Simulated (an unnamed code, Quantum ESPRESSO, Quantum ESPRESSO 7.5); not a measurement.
**Rh(100), 7 layers: vacuum level and surface dipole**

Wanted: work functions and the surface dipole of Rh(100), 7 layers at several levels, with their cost.

Main program and level: Quantum ESPRESSO 7.5; plane-wave DFT, PBE, GBRV ultrasoft pseudopotentials (geometry and cross-check by the unnamed code with PAW datasets; geometry under PBE).

Experimental background.

“Anisotropic work function of elemental crystals” (2019, arxiv:1902.07811) quotes from earlier work for Rh (clean (100) face): work function (clean (100) face) 5.3 eV.

### 1. The structure

The cell holds 7 atoms: 7 Rh. Its edges and angles: a = 2.687 Å, b = 2.687 Å, c = 27.400 Å, α = 90.0°, β = 90.0°, γ = 90.0°. It derives from Rh. Vacuum lies along c.

### 2. Relaxation with the unnamed code

A relaxation in the unnamed code fixes the structure of this slab for the runs on it.

input.yaml reads:

```yaml
crystal:
  lattice:
    - [2.6870057685, 0.0, 0.0]
    - [0.0, 2.6870057685, 0.0]
    - [0.0, 0.0, 27.4]
  atoms:
    - { symbol: Rh, position: [0.0, 0.0, 0.2919708029] }
    - { symbol: Rh, position: [0.5, 0.5, 0.3613138686] }
    - { symbol: Rh, position: [0.0, 0.0, 0.4306569343] }
    - { symbol: Rh, position: [0.5, 0.5, 0.5] }
    - { symbol: Rh, position: [0.0, 0.0, 0.5693430657] }
    - { symbol: Rh, position: [0.5, 0.5, 0.6386861314] }
    - { symbol: Rh, position: [0.0, 0.0, 0.7080291971] }
kpoints:
  mp_grid: { grid: [10, 10, 1] }
hamiltonian:
  xc: pbe
scf:
  occupations: { method: fermi_dirac, width: 0.1 }
  convergence: { dr2_threshold: 1.0e-08 }
efield:
  axis: 3
  dipole_correction: true
  ramp_position: 0.97
  ramp_width: 0.04
relax:
  f_tol: 0.01
  constraints: [{ sites: [2, 3, 4] }]
output:
  write_potential: true
  write_density: true
  volumetric_format: npy
```

Command:

```
$ dft run input.yaml --threads 4 --pin off --max-ram 8192MiB --backend cpu --events-out ev --progress --plain --runs-dir out
```

Numbers of over 12 decimals in the logs are rounded to 6 here.

Log:

```text
Engine: dft, aarch64-unknown-linux-gnu
Pseudopotentials: kind: paw
Pseudopotential: Rh, paw, valence charge 17, recommended cutoff 420 eV (normal), Rh.paw
Functional definition: PBE
  parameter kappa = 0.804
  parameter beta = 0.066725
  exchange = pbe_x(kappa = kappa, mu = beta*pi^2/3)
  correlation = pbe_c(beta = beta)
Crystal: 7 atoms, lattice volume = 197.828 Å³
Basis set: ecut = 420 eV, 3919 PW (Γ), exchange–correlation on 36×36×384 points (8 copies of the dense FFT grid, shifted against one another)
Bands: 72, of which v1, the nominal top of the filled ones, is band 60 counted from 1 (59 counted from 0)
Symmetry: 8 space group operations
k-points: 21 of 100
Non-local potential: Rh, projectors of the file, l = 0: 3, l = 1: 2, l = 2: 2, l = 3: 1
PAW form: soft (Blöchl's): semilocal exchange-correlation on the pseudo side does not see the compensation charge
PAW one-centre angular grid: Rh, 590 points (default); XC on 64 Gauss nodes
Initial density: superposition of atomic densities (neutral atoms: chi_scale 0, normalization atom), corrected by the library's trained network
Initial wavefunctions: pseudopotential atomic-orbital guess
Functional: x = pbe(κ = 0.804, μ = 0.219515), c = pbe(β = 0.066725)
SCF iter   1: F=—  HF=-44818.221933 eV  |F-HF|=—  |Δ(HF+E_count)|=         —  Δρ=5.82e-3  dr2=4.36e-1  ethr=1.77e-3  p=-0.000 e·Å  D=-1.30e-5 V/Å  ΔV_dip=0.00 eV  dr2_dipole=4.96e-6  V_vac-E_F(+/−)=4.74/4.74 eV  ⟨swp⟩=8.1  Hψ=6659  notcnv=0  defer=16
efield: sawtooth ramp at fractional position 0.9700 (set: `efield.ramp_position`, or a place that a band, a saddle search or an elastic batch's reference lends), width 0.0400; the density the first Hamiltonian is built on has a dipole p = -0.000 e·Å; the dipole correction subtracts the counter field D = -1.30e-5 V/Å, which shifts the + side's vacuum level by +0.00 eV against the − side's; the planar-averaged density in the ramp window peaks in size at 2.0e-5 e/Å³
preconditioner: auto → LDOS  [metal: Δε(μ)=0.046 eV  Ē_g=5.765 eV  σ=0.100 eV  W_gap=0.11  n_scr=48 (ndim 8)  ℏωp=21.0 eV  f_vac=0.468  D(μ)=9.61/eV (n_scr^D=84)  β→1.0]
SCF iter   2: F=—  HF=-44818.220885 eV  |F-HF|=—  |Δ(HF+E_count)|=   1.05e-3  Δρ=3.30e-3  dr2=2.27e-2  ethr=3.66e-4  p=-0.000 e·Å  D=-2.29e-5 V/Å  ΔV_dip=0.00 eV  dr2_dipole=4.35e-5  V_vac-E_F(+/−)=5.05/5.05 eV  ⟨swp⟩=2.2  Hψ=1878  notcnv=0  defer=25
SCF iter   3: F=—  HF=-44818.217867 eV  |F-HF|=—  |Δ(HF+E_count)|=   3.02e-3  Δρ=1.18e-3  dr2=4.46e-3  ethr=1.90e-5  p=0.000 e·Å  D=9.91e-6 V/Å  ΔV_dip=-0.00 eV  dr2_dipole=2.17e-6  V_vac-E_F(+/−)=5.00/5.00 eV  ⟨swp⟩=3.3  Hψ=3262  notcnv=0  defer=25
SCF iter   4: F=—  HF=-44818.217110 eV  |F-HF|=—  |Δ(HF+E_count)|=   7.58e-4  Δρ=2.05e-4  dr2=1.24e-4  ethr=3.75e-6  p=0.000 e·Å  D=2.52e-6 V/Å  ΔV_dip=-0.00 eV  dr2_dipole=1.30e-8  V_vac-E_F(+/−)=5.03/5.03 eV  ⟨swp⟩=2.0  Hψ=2163  notcnv=0  defer=25
SCF iter   5: F=—  HF=-44818.217128 eV  |F-HF|=—  |Δ(HF+E_count)|=   1.83e-5  Δρ=6.72e-5  dr2=3.74e-5  ethr=1.05e-7  p=0.000 e·Å  D=6.62e-7 V/Å  ΔV_dip=-0.00 eV  dr2_dipole=8.27e-9  V_vac-E_F(+/−)=5.04/5.04 eV  ⟨swp⟩=2.7  Hψ=2660  notcnv=0  defer=25
SCF iter   6: F=—  HF=-44818.216756 eV  |F-HF|=—  |Δ(HF+E_count)|=   3.72e-4  Δρ=3.55e-5  dr2=4.26e-6  ethr=3.14e-8  p=-0.000 e·Å  D=-3.20e-7 V/Å  ΔV_dip=0.00 eV  dr2_dipole=7.90e-9  V_vac-E_F(+/−)=5.05/5.05 eV  ⟨swp⟩=2.2  Hψ=2087  notcnv=0  defer=25
SCF iter   7: F=—  HF=-44818.216754 eV  |F-HF|=—  |Δ(HF+E_count)|=   1.73e-6  Δρ=1.47e-5  dr2=6.00e-7  ethr=3.58e-9  p=-0.000 e·Å  D=-3.82e-7 V/Å  ΔV_dip=0.00 eV  dr2_dipole=9.72e-10  V_vac-E_F(+/−)=5.05/5.05 eV  ⟨swp⟩=2.1  Hψ=2152  notcnv=0  defer=24
SCF iter   8: F=—  HF=-44818.216755 eV  |F-HF|=—  |Δ(HF+E_count)|=   8.83e-7  Δρ=5.57e-6  dr2=5.45e-8  ethr=5.04e-10  p=-0.000 e·Å  D=-2.82e-7 V/Å  ΔV_dip=0.00 eV  dr2_dipole=5.15e-11  V_vac-E_F(+/−)=5.05/5.05 eV  ⟨swp⟩=2.1  Hψ=2220  notcnv=0  defer=24
SCF iter   9: F=-44818.216755 eV  HF=-44818.216755 eV  |F-HF|=1.13e-8  |Δ(HF+E_count)|=   8.33e-8  Δρ=1.80e-6  dr2=9.77e-9  ethr=8.40e-12  p=-0.000 e·Å  D=-2.71e-7 V/Å  ΔV_dip=0.00 eV  dr2_dipole=7.46e-14  V_vac-E_F(+/−)=5.05/5.05 eV  ⟨swp⟩=10.8  Hψ=11337  notcnv=0
SCF 1 converged in 9 iterations: F = -44818.216755 eV  dr2 = 9.77e-9
  greatest PAW one-centre occupation: 1.000 electrons in one spin orbital (limit 2), on the Rh atom at site 2 (counted from 0), in its partial waves of l = 0
relax step   1: F+E_penalty+E_count = -44818.21675534 eV  Δ(F+E_penalty+E_count) = +0.000e0 eV  max|allowed force component| = 5.318e-1 eV/Å  Δτ_max = 0.0000 Å  (9 SCF iters, accepted)
Initial density: handed on by an earlier stage of this run
Initial wavefunctions: those handed on with the density
iter 1 solved again at ethr=1.28e-5 eV; its pass at ethr=3.10e-3 eV (dr2=1.52e-2 eV) is discarded
SCF iter   1: F=—  HF=-44818.240491 eV  |F-HF|=—  |Δ(HF+E_count)|=         —  Δρ=4.53e-3  dr2=1.59e-2  ethr=1.28e-5  p=-0.000 e·Å  D=-2.96e-6 V/Å  ΔV_dip=0.00 eV  dr2_dipole=1.08e-7  V_vac-E_F(+/−)=5.04/5.04 eV  ⟨swp⟩=2.7  Hψ=5156  notcnv=0  defer=23
efield: sawtooth ramp at fractional position 0.9700 (set: `efield.ramp_position`, or a place that a band, a saddle search or an elastic batch's reference lends), width 0.0400; the density the first Hamiltonian is built on has a dipole p = -0.000 e·Å; the dipole correction subtracts the counter field D = -2.96e-6 V/Å, which shifts the + side's vacuum level by +0.00 eV against the − side's; the planar-averaged density in the ramp window peaks in size at 1.0e-5 e/Å³
preconditioner: auto → LDOS  [metal: Δε(μ)=0.031 eV  Ē_g=5.811 eV  σ=0.100 eV  W_gap=0.08  n_scr=48 (ndim 8)  ℏωp=21.0 eV  f_vac=0.470  D(μ)=9.93/eV (n_scr^D=94)  β→1.0]
SCF iter   2: F=—  HF=-44818.240201 eV  |F-HF|=—  |Δ(HF+E_count)|=   2.90e-4  Δρ=1.32e-3  dr2=4.36e-3  ethr=1.28e-5  p=0.000 e·Å  D=1.04e-4 V/Å  ΔV_dip=-0.00 eV  dr2_dipole=5.71e-4  V_vac-E_F(+/−)=5.06/5.06 eV  ⟨swp⟩=2.0  Hψ=2580  notcnv=0  defer=23
SCF iter   3: F=—  HF=-44818.239568 eV  |F-HF|=—  |Δ(HF+E_count)|=   6.33e-4  Δρ=4.86e-4  dr2=6.66e-4  ethr=3.66e-6  p=0.000 e·Å  D=3.59e-5 V/Å  ΔV_dip=-0.00 eV  dr2_dipole=5.22e-5  V_vac-E_F(+/−)=5.07/5.07 eV  ⟨swp⟩=3.1  Hψ=2964  notcnv=0  defer=23
SCF iter   4: F=—  HF=-44818.239455 eV  |F-HF|=—  |Δ(HF+E_count)|=   1.13e-4  Δρ=1.56e-4  dr2=7.95e-5  ethr=5.60e-7  p=0.000 e·Å  D=1.20e-5 V/Å  ΔV_dip=-0.00 eV  dr2_dipole=2.56e-6  V_vac-E_F(+/−)=5.07/5.07 eV  ⟨swp⟩=2.5  Hψ=2585  notcnv=0  defer=23
SCF iter   5: F=—  HF=-44818.239087 eV  |F-HF|=—  |Δ(HF+E_count)|=   3.68e-4  Δρ=3.65e-5  dr2=8.89e-6  ethr=6.68e-8  p=0.000 e·Å  D=4.41e-6 V/Å  ΔV_dip=-0.00 eV  dr2_dipole=1.48e-7  V_vac-E_F(+/−)=5.07/5.07 eV  ⟨swp⟩=2.4  Hψ=2449  notcnv=0  defer=23
SCF iter   6: F=—  HF=-44818.239083 eV  |F-HF|=—  |Δ(HF+E_count)|=   3.92e-6  Δρ=1.67e-5  dr2=1.42e-6  ethr=7.47e-9  p=0.000 e·Å  D=5.89e-7 V/Å  ΔV_dip=-0.00 eV  dr2_dipole=2.69e-9  V_vac-E_F(+/−)=5.07/5.07 eV  ⟨swp⟩=2.1  Hψ=2242  notcnv=0  defer=23
SCF iter   7: F=—  HF=-44818.239083 eV  |F-HF|=—  |Δ(HF+E_count)|=   3.77e-8  Δρ=6.01e-6  dr2=2.95e-7  ethr=1.20e-9  p=-0.000 e·Å  D=-1.29e-6 V/Å  ΔV_dip=0.00 eV  dr2_dipole=5.62e-9  V_vac-E_F(+/−)=5.07/5.07 eV  ⟨swp⟩=2.0  Hψ=2106  notcnv=0  defer=23
SCF iter   8: F=-44818.239083 eV  HF=-44818.239083 eV  |F-HF|=1.44e-9  |Δ(HF+E_count)|=   6.35e-8  Δρ=1.35e-6  dr2=8.72e-9  ethr=8.40e-12  p=-0.000 e·Å  D=-2.36e-6 V/Å  ΔV_dip=0.00 eV  dr2_dipole=2.31e-10  V_vac-E_F(+/−)=5.07/5.07 eV  ⟨swp⟩=9.6  Hψ=12033  notcnv=0
SCF 2 converged in 8 iterations: F = -44818.239083 eV  dr2 = 8.72e-9
  greatest PAW one-centre occupation: 1.000 electrons in one spin orbital (limit 2), on the Rh atom at site 3 (counted from 0), in its partial waves of l = 0
relax step   2: F+E_penalty+E_count = -44818.23908301 eV  Δ(F+E_penalty+E_count) = -2.233e-2 eV  max|allowed force component| = 1.017e-1 eV/Å  Δτ_max = 0.0467 Å  (8 SCF iters, accepted)
SCF iter   1: F=—  HF=-44818.240370 eV  |F-HF|=—  |Δ(HF+E_count)|=         —  Δρ=7.21e-4  dr2=2.27e-3  ethr=3.06e-6  p=-0.000 e·Å  D=-2.00e-6 V/Å  ΔV_dip=0.00 eV  dr2_dipole=5.84e-10  V_vac-E_F(+/−)=5.08/5.08 eV  ⟨swp⟩=2.8  Hψ=3016  notcnv=0  defer=23
efield: sawtooth ramp at fractional position 0.9700 (set: `efield.ramp_position`, or a place that a band, a saddle search or an elastic batch's reference lends), width 0.0400; the density the first Hamiltonian is built on has a dipole p = -0.000 e·Å; the dipole correction subtracts the counter field D = -2.00e-6 V/Å, which shifts the + side's vacuum level by +0.00 eV against the − side's; the planar-averaged density in the ramp window peaks in size at 1.5e-5 e/Å³
preconditioner: auto → LDOS  [metal: Δε(μ)=0.041 eV  Ē_g=5.808 eV  σ=0.100 eV  W_gap=0.10  n_scr=48 (ndim 8)  ℏωp=21.0 eV  f_vac=0.469  D(μ)=9.90/eV (n_scr^D=94)  β→1.0]
SCF iter   2: F=—  HF=-44818.240335 eV  |F-HF|=—  |Δ(HF+E_count)|=   3.50e-5  Δρ=2.34e-4  dr2=8.53e-5  ethr=1.90e-6  p=-0.000 e·Å  D=-1.23e-5 V/Å  ΔV_dip=0.00 eV  dr2_dipole=5.56e-6  V_vac-E_F(+/−)=5.07/5.07 eV  ⟨swp⟩=1.4  Hψ=1751  notcnv=0  defer=23
SCF iter   3: F=—  HF=-44818.239968 eV  |F-HF|=—  |Δ(HF+E_count)|=   3.67e-4  Δρ=1.04e-4  dr2=2.81e-5  ethr=7.16e-8  p=-0.000 e·Å  D=-5.67e-6 V/Å  ΔV_dip=0.00 eV  dr2_dipole=3.97e-7  V_vac-E_F(+/−)=5.07/5.07 eV  ⟨swp⟩=3.0  Hψ=3021  notcnv=0  defer=23
SCF iter   4: F=—  HF=-44818.239964 eV  |F-HF|=—  |Δ(HF+E_count)|=   3.65e-6  Δρ=1.95e-5  dr2=1.50e-6  ethr=2.36e-8  p=-0.000 e·Å  D=-4.28e-6 V/Å  ΔV_dip=0.00 eV  dr2_dipole=9.18e-8  V_vac-E_F(+/−)=5.07/5.07 eV  ⟨swp⟩=2.1  Hψ=2187  notcnv=0  defer=23
SCF iter   5: F=—  HF=-44818.239960 eV  |F-HF|=—  |Δ(HF+E_count)|=   3.60e-6  Δρ=6.34e-6  dr2=1.06e-7  ethr=1.26e-9  p=-0.000 e·Å  D=-3.37e-6 V/Å  ΔV_dip=0.00 eV  dr2_dipole=1.47e-8  V_vac-E_F(+/−)=5.07/5.07 eV  ⟨swp⟩=3.2  Hψ=3002  notcnv=0  defer=23
SCF iter   6: F=—  HF=-44818.239961 eV  |F-HF|=—  |Δ(HF+E_count)|=   2.07e-7  Δρ=2.28e-6  dr2=1.88e-8  ethr=8.40e-12  p=-0.000 e·Å  D=-2.76e-6 V/Å  ΔV_dip=0.00 eV  dr2_dipole=9.05e-10  V_vac-E_F(+/−)=5.07/5.07 eV  ⟨swp⟩=10.7  Hψ=11305  notcnv=0
SCF iter   7: F=-44818.239961 eV  HF=-44818.239961 eV  |F-HF|=2.26e-9  |Δ(HF+E_count)|=   4.35e-8  Δρ=7.55e-7  dr2=2.88e-9  ethr=8.40e-12  p=-0.000 e·Å  D=-2.43e-6 V/Å  ΔV_dip=0.00 eV  dr2_dipole=1.37e-11  V_vac-E_F(+/−)=5.07/5.07 eV  ⟨swp⟩=9.9  Hψ=10113  notcnv=0
SCF 3 converged in 7 iterations: F = -44818.239961 eV  dr2 = 2.88e-9
relax step   3: F+E_penalty+E_count = -44818.23996069 eV  Δ(F+E_penalty+E_count) = -8.777e-4 eV  max|allowed force component| = 3.561e-3 eV/Å  Δτ_max = 0.0056 Å  (7 SCF iters, accepted)
NSCF: frozen V_eff on 21 k-points
the band table was solved once a step of the walk had ended and its energy, with any forces and stress, was formed, with the checks that follow a solve (7506 applications of the Hamiltonian). They found nothing against the state; the energy, forces and stress were not computed again (output.eigenvalues in the input reference)
WARN: The output density's exchange-correlation potential varies sharply where the density is thin. Do not read a vacuum level from v_tot or v_xc, or from such a field of the output density. On a cell that repeats whose density bears no net charge and no dipole along the vacuum's axis use v_es (v_loc + v_h of the components); under efield.dipole_correction with no amplitude use v_es + v_field, which holds any externa [...]
SCF converged after 7 iterations
Free energy (F): -44818.239961 eV
Harris-Foulkes:  -44818.239961 eV  (|F-HF|=2.26e-9)
Internal energy: -44817.902135 eV  (E = F + TS)
E sigma→0 (E₀):  -44818.071048 eV
Entropy (-TS):   -0.337826 eV (-48.261 meV/atom)
Fermi energy:    8.294117 eV
Dipole field:    D = -0.000007 V/Å  (p = -0.000008 e·Å, saw-weighted, corrected)
Work function:   Φ+ = 5.0702 eV   Φ− = 5.0701 eV
Levels:          The Fermi level and band energies are counted from a zero that moves with the ramp; work functions are not
--- Per-component energies (eV) ---
  E_band       = -2249.527736
  E_kinetic    = 4010.281754
  E_local      = -227092.819326  (includes V_loc(G=0)·N_el)
  E_nonlocal   = 2486.444417
  E_hartree    = 111096.089814
  E_xc         = -1550.110552
  E_vxc        = -1945.524166  (∫ρ·V_xc dr)
  E_paw        = -25109.922194  (= ΣΔE_a)
  E_vpaw       = -1900.076827  (= ΣTr[D̂ρ^β])
  E_aug_tail   = 0.005976  (compensation charges beyond the density's cutoff)
  E_efield     = 0.000000  (sawtooth field / dipole correction)
  E_vefield    = 0.000243  (∫n·V_field dr)
  E_ewald      = 91342.127977
  E_smearing   = -0.337826  (= −TS)
  E_closure    = -0.000000  (closes the sum)
  Σ components = -44818.239961   (vs F -44818.239961, Δ=0.00e0)
--- Forces (eV/Å), atoms counted from 1 ---
  atom   1  Rh     0.00000000     0.00000000     0.00356120
  atom   2  Rh     0.00000000     0.00000000     0.00109975
  atom   3  Rh    -0.00000000     0.00000000    -0.31909752
  atom   4  Rh    -0.00000000     0.00000000    -0.00000035
  atom   5  Rh     0.00000000     0.00000000     0.31909597
  atom   6  Rh    -0.00000000     0.00000000    -0.00110071
  atom   7  Rh     0.00000000     0.00000000    -0.00355821
  max |Σ_I F_I| component: 1.39e-7 eV/Å
--- Band table (eV; the first three rows and the last of 21) ---
  k-point 0: bands = [... 56 lower, 7.6085, 7.8465, 8.0738, 8.0738, 8.2235, 8.5927, 8.7671, 8.7671, ... 8 higher]
  k-point 1: bands = [... 56 lower, 7.4597, 7.7340, 7.8084, 7.8838, 8.2526, 8.2798, 8.4311, 8.4638, ... 8 higher]
  k-point 2: bands = [... 56 lower, 7.3882, 7.4630, 7.5017, 7.5760, 8.0678, 8.0811, 8.2509, 8.5524, ... 8 higher]
  k-point 20: bands = [... 56 lower, 9.2741, 9.2986, 9.2987, 9.3195, 9.3212, 9.7923, 9.7923, 12.2769, ... 8 higher]
--- Relaxed structure (3 steps of the walk, 3 accepted, 0 SCFs on fresh bases) ---
  F+E_penalty+E_count = -44818.23996069 eV   max|allowed force component| = 3.561e-3 eV/Å
  atoms:
    - { symbol: Rh, position: [0, 0.0, 0.292134] }
    - { symbol: Rh, position: [0.5, 0.5, 0.359815] }
    - { symbol: Rh, position: [0.0, 0.0, 0.430657] }
    - { symbol: Rh, position: [0.5, 0.5, 0.5] }
    - { symbol: Rh, position: [0.0, 0.0, 0.5693430657] }
    - { symbol: Rh, position: [0.5, 0.5, 0.640185] }
    - { symbol: Rh, position: [0, 0.0, 0.707866] }
```

The job ended after 29 s (4 threads of Arm Neoverse V1, shared host; peak memory 0.68 GiB).

The steps of the relaxation:

```csv
step,energy less that of the first step (eV),largest force component (eV/Å)
1,0.0000,0.5318
2,-0.0223,0.1017
3,-0.0232,0.0036
```

Forces are held to the 8 operations that the run works with; a distortion that breaks them can't arise in this run.

The atoms that moved most (Å):

```csv
atom,dx,dy,dz,length
Rh2,0.000,0.000,-0.041,0.041
Rh6,0.000,0.000,0.041,0.041
```

The relaxation lowers the energy by 3 meV an atom. Held were the atoms numbered 3, 4 and 5; the forces quoted are those on the free ones.

This step gave:

```
free energy                     : -44818.2400 eV
energy at zero smearing         : -44818.0710 eV
smearing term TS                : 0.3378 eV
Fermi energy                    : 8.294 eV
symmetry operations             : 8
work function of the upper face : 5.070 eV
work function of the lower face : 5.070 eV
dipole along the normal         : -8.14e-6 e·Å
```

(Continued in part 2 of 5.)

[Logs are printed without paths, hosts, clocks, repeated set-up lines and the standing remarks that a program may print on its own settings, such as how far it seeks lower states.]

[Hosts, paths, dates, database ids (printed as entryN), source tags and the programs' standing remarks are cut or masked in the printed files.]

[Maps of the electrostatic potential energy from the unnamed code leave out the sawtooth potential of an applied field or a dipole correction, so their vacuum need not be flat; planar profiles and work functions include it.]
